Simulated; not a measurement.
# Calculated records

### LaNi3 (R-3m): relaxation for a chemical potential

It takes space group R-3m (No. 166, trigonal). The conventional cell has a = 4.970 Å, b = 4.970 Å, c = 24.626 Å, α = 90.00°, β = 90.00°, γ = 120.00°. Nearest to La lie 12 Ni at 2.86 to 3.16 Å and 3 La at 3.19 Å. Nearest to La lie 18 Ni at 2.87 to 3.18 Å. Nearest to Ni lie 7 Ni at 2.44 to 2.55 Å and 5 La at 2.86 to 3.18 Å. Nearest to Ni lie 6 Ni at 2.55 Å and 6 La at 2.95 Å. Nearest to Ni lie 9 Ni at 2.44 to 2.87 Å and 3 La at 2.87 Å. Farther neighbours are not listed.

```xyz
12
Lattice="2.4852 1.4348 8.2087 -2.4852 1.4348 8.2087 0.0000 -2.8696 8.2087" Properties=species:S:1:pos:R:3 pbc="T T T"
La    0.0000    0.0000   21.2217
La    0.0000    0.0000    3.4044
La    2.4852    1.4348    8.2087
Ni   -1.2374    0.7144   14.4283
Ni    0.0000   -1.4288   14.4283
Ni    1.2374    0.7144   14.4283
Ni    0.0000    0.0000   12.3130
Ni    0.0000    0.0000    8.1863
Ni    0.0000    0.0000   16.4398
Ni    0.0000    1.4288   10.1978
Ni    1.2374   -0.7144   10.1978
Ni   -1.2374   -0.7144   10.1978
```

- method: plane-wave PAW DFT, PBEsol; relaxation of a reference phase for chemical potentials; PAW set soft_1
- program: unnamed code
- settings: cutoff 420 eV, 9×9×9 k-mesh, smearing width 0.05 eV, PAW set soft 1
- cost: 1 run, 3 min in all on 4 threads of Arm Neoverse V1, shared host (the runs of this entry)
- notes: This run has no spin polarisation, although Ni can carry a moment.
- formation energy from La (dhcp) and Ni (fcc): -0.322 eV/atom
- volume per atom, start and end: 14.98 and 14.64 Å³
- cell vectors at the end, lengths: 8.696, 8.696, 8.696 Å

The cell shrank by 2.3 % in volume. First to last step the energy falls by 0.038 eV, across changes of basis; the largest move, 0.009 Å, is that of Ni5 and 5 other atoms alike.

[Logs are printed without paths, hosts, clocks, repeated set-up lines and the standing remarks that a program may print on its own settings, such as how far it seeks lower states.]

[Hosts, paths, dates, database ids (printed as entryN), source tags and the programs' standing remarks are cut or masked in the printed files.]
